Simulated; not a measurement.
## From J_ij to an ordering temperature, by hand: LaCo2P2

Given the computed couplings of LaCo2P2, work out by hand what they imply, and check the program's own numbers.

Program: an electronic-structure code. Level of theory: PBE; plane-wave spin-polarised DFT, collinear, default PAW files, exchange couplings from one run's states. Results are calculated unless marked as measured.

The experiments to compare with:

For LaCo2P2, ThCr2Si2-type, uncollapsed tetragonal (tin-flux-grown single crystal), “Evolution of magnetism in cerium doped LaCo2P2 crystals: a magnetic phase diagram” (2017, arxiv:1702.05965) gives, by magnetic susceptibility: ordering temperature (Curie temperature) about 125 K.

In doubt: couplings from runs with rigid moments are approximate, which bears on exchange couplings and what follows from them.

### Step 1. The starting structure

The structure is tetragonal, space group I4/mmm (No. 139). Conventional cell: a = 3.800 Å, b = 3.800 Å, c = 11.014 Å, α = 90.00°, β = 90.00°, γ = 90.00°. Nearest to La lie 8 P at 3.15 Å and 8 Co at 3.35 Å. Nearest to Co lie 4 P at 2.20 Å and 4 Co at 2.69 Å and 4 La at 3.35 Å. Nearest to P lie 4 Co at 2.20 Å and 4 La at 3.15 Å. Farther neighbours are not listed.

Coordinates:

```cif
data_structure
_symmetry_space_group_name_H-M 'I4/mmm'
_symmetry_Int_Tables_number 139
_cell_length_a 3.8004
_cell_length_b 3.8004
_cell_length_c 11.0141
_cell_angle_alpha 90.000
_cell_angle_beta 90.000
_cell_angle_gamma 90.000
_cell_volume 159.08
loop_
_atom_site_label
_atom_site_type_symbol
_atom_site_symmetry_multiplicity
_atom_site_Wyckoff_symbol
_atom_site_fract_x
_atom_site_fract_y
_atom_site_fract_z
_atom_site_occupancy
La1 La 2 a 0.00000 0.00000 0.00000 1
Co1 Co 4 d 0.00000 0.50000 0.25000 1
P1 P 4 e 0.00000 0.00000 0.35035 1
```

### Step 2. What the run gave

input.yaml reads:

```yaml
crystal:
  lattice:
    - [-1.9001893235, 1.9001893235, 5.5070500327]
    - [1.9001893235, -1.9001893235, 5.5070500327]
    - [1.9001893235, 1.9001893235, -5.5070500327]
  atoms:
    - { symbol: La, position: [0.0, 0.0, 0.0] }
    - { symbol: Co, position: [0.75, 0.25, 0.5], spin: 0.5 }
    - { symbol: Co, position: [0.25, 0.75, 0.5], spin: 0.5 }
    - { symbol: P, position: [0.35034909, 0.35034909, 0.0] }
    - { symbol: P, position: [0.64965091, 0.64965091, 0.0] }
magnetization:
  spin_polarized: true
kpoints:
  mp_grid: { grid: [14, 14, 14] }
  band_path:
    path:
      - [0.0, 0.0, 0.0]
      - [0.0, 0.0, 0.5]
      - [0.25, 0.25, 0.25]
      - [0.0, 0.5, 0.0]
      - [0.0, 0.0, 0.0]
      - [0.5, 0.5, -0.5]
      - [0.2797643026, 0.7202356974, -0.2797643026]
    npoints: 11
hamiltonian:
  xc: pbe
scf:
  occupations: { method: fermi_dirac, width: 0.1 }
  lower_state_search: "off"
output:
  write_bands: true
  eigenstates:
    nscf_kmesh: { grid: [16, 16, 16] }
    top_band: c56
    exchange_couplings: { magnetic: [{ species: Co }] }
checkpoint:
  read: ground.run
```

The run is started by

```sh
dft run input.yaml --threads 4 --pin off --max-ram 8192MiB --backend cpu --events-out ev --progress --plain --runs-dir out
```

Numbers of over 12 decimals in the logs are rounded to 6 here.

Log:

```text
[...]
k-point 0 ↑: bands = [... 24 lower, 13.2733, 13.2733, 13.5811, 13.6623, 15.8636, 15.8636, 16.2846, 16.4283, ... 2 higher]
  k-point 1 ↑: bands = [... 24 lower, 13.1380, 13.2009, 13.7058, 13.7317, 15.5213, 15.9314, 16.3777, 16.4651, ... 2 higher]
  k-point 2 ↑: bands = [... 24 lower, 12.9419, 13.0182, 13.8491, 13.9025, 14.8915, 16.1021, 16.5085, 16.5621, ... 2 higher]
  k-point 243 ↓: bands = [... 24 lower, 13.8720, 13.8720, 14.6068, 14.6488, 14.9533, 16.0807, 16.5006, 16.5006, ... 2 higher]
[key lines of the parts left out:]
SCF converged after 3 iterations
Magnetization: 1.0227 μB (28.0114 up, 26.9886 down)
Free energy (F): -18018.857048 eV
Fermi energy:    14.387241 eV
```

The job ended after 3.9 min (4 threads of Arm Neoverse V2, shared host; peak memory 2.6 GiB; 15 min of CPU time).

No rotation is typed; constrained moments failed or did not fit here, and the run fell back to rigid ones.

This run about the ferromagnetic state, at rigid moments, gave the couplings below. The convention is E = −Σ J_ij e_i·e_j over ordered pairs of unit vectors, so every pair counts twice and J > 0 favours parallel moments. The Co atoms that carry the moments see the same couplings, so one of them stands for all; s is +1 for neighbours whose moment is parallel in this state and −1 for opposed ones.

```
distance (Å)  neighbours z   s  J (meV)
        2.69             4  +1     5.29
        3.80             4  +1   -0.196
        5.37             4  +1     1.43
```

Shells beyond 5.37 Å are left out: from this cut on the running sum stays, over the next shells, within 2.5 % of the sum out to 11.4 Å, so closeness to the program's value is partly built in; the exercise shows the formula.

### Step 3. Mean-field temperature

Replace the neighbours of one spin by their thermal mean, ⟨e_j⟩ = s_j m ẑ. Since each pair enters the energy twice, the spin feels E = −h e_z with h = 2 J₀ m and J₀ = Σ z s J. A classical unit vector in this field has m = L(h/k_BT), and the Langevin function starts as L(x) ≈ x/3. A solution with m ≠ 0 first appears where 2 J₀/(3 k_BT) = 1.

| distance (Å) | z × s × J | term (meV) | running J₀ (meV) | 2 J₀/3k_B (K) |
| --- | --- | --- | --- | --- |
| 2.69 | 4 × (+1) × (5.29) | 21.2 | 21.2 | 164 |
| 3.80 | 4 × (+1) × (-0.196) | -0.784 | 20.4 | 158 |
| 5.37 | 4 × (+1) × (1.43) | 5.72 | 26.1 | 202 |

With k_B = 0.08617 meV/K: T = 2 × 26.10 / (3 × 0.08617) = 202 K. The program, summing all shells, gives 201 K.

### Step 4. Energies of other orders

The energy of a collinear order is −Σ z s J a spin, with the signs s of that order. Summed by program over every pair out to 11.4 Å, against the free energies of self-consistent runs at a smearing of 0.1 eV (meV a magnetic atom, above «ferro ++»; q in fractions of the reciprocal vectors of the smallest cell):

| typed order | from the couplings | self-consistent | largest moment (μB) |
| --- | --- | --- | --- |
| antiferro q=(1/2,1/2,1/2) +−+− | 0.300 | 0.801 | 0.49 |
| antiferro q=(0,0,1/2) +−−+ | 18.6 | 14.3 | 0.30 |
| antiferro q=(0,0,1/2) +−+− | 19.3 | 14.4 | 0.29 |

### Step 5. Outcome

```yaml
j0_from_the_table: 26.1 meV
mean_field_temperature_by_hand: 202 K
mean_field_temperature_of_the_program: 201 K
```

**Reading.** The table gives J₀ = 26.1 meV and a mean-field temperature of 202 K, 0.60 % from the program's value. Summed by distance, the neighbours at 2.69 Å support the order most, with 21.2 meV. The couplings miss the energies of the other orders by up to 63 %; leaving out the last 1 Å of pairs moves the sums by up to 0.152 meV. Couplings as large as those listed do not join the spins in all three directions, so the real order hangs on weaker ones, and an isotropic model of layers or chains alone would not order above 0 K. Fluctuations lower the estimate: 111 K by Tyablikov, against 201 K in mean field.

Caveats: The temperatures are classical; quantum spins would order higher, so which level comes nearest to experiment can rest on a cancellation. This exercise is set only for crystals whose listed pairs give the program's mean-field value within 4 %, so that agreement is no test of the method. Temperatures are for classical spins of fixed length. Couplings at rigid moments can miss size and sign. Moments collapsed or turned in other starts, so a Heisenberg model is a rough guide here. The cell is a computed entry of a database, at its computed volume; whether it is the phase that this substance takes at low temperature was not checked, so the results belong to this structure alone. Left out of this account: 1 Monte Carlo run that failed a check (kept pairs that miss the full mean field or do not join the spins in all directions, a cold end out of equilibrium, or a doubtful anisotropy). The program's own search for lower states was off in the run that this rests on.

Calculation against experiment:

| quantity | measured | mean field, by hand | Tyablikov |
| --- | --- | --- | --- |
| ordering temperature (K) | 125 | 202 (+61.5 %) | 111 (-10.9 %) |

Measured values from arxiv:1702.05965 (2017).

**Verdict.** For the ordering temperature, of the levels listed nearest comes Tyablikov (-10.9 %) and farthest mean field, by hand (+61.5 %). No cell relaxation is part of this session.

[Logs and program files are shortened in this print: banners, set-up blocks, solver, clock and traceback lines can be left out without a mark of their own.]

[Logs are printed without paths, hosts, clocks, repeated set-up lines and the standing remarks that a program may print on its own settings, such as how far it seeks lower states.]

[Hosts, paths, dates, database ids (printed as entryN), source tags and the programs' standing remarks are cut or masked in the printed files.]

[Where a cell is said to come from a database of computed structures, the database is the Materials Project.]
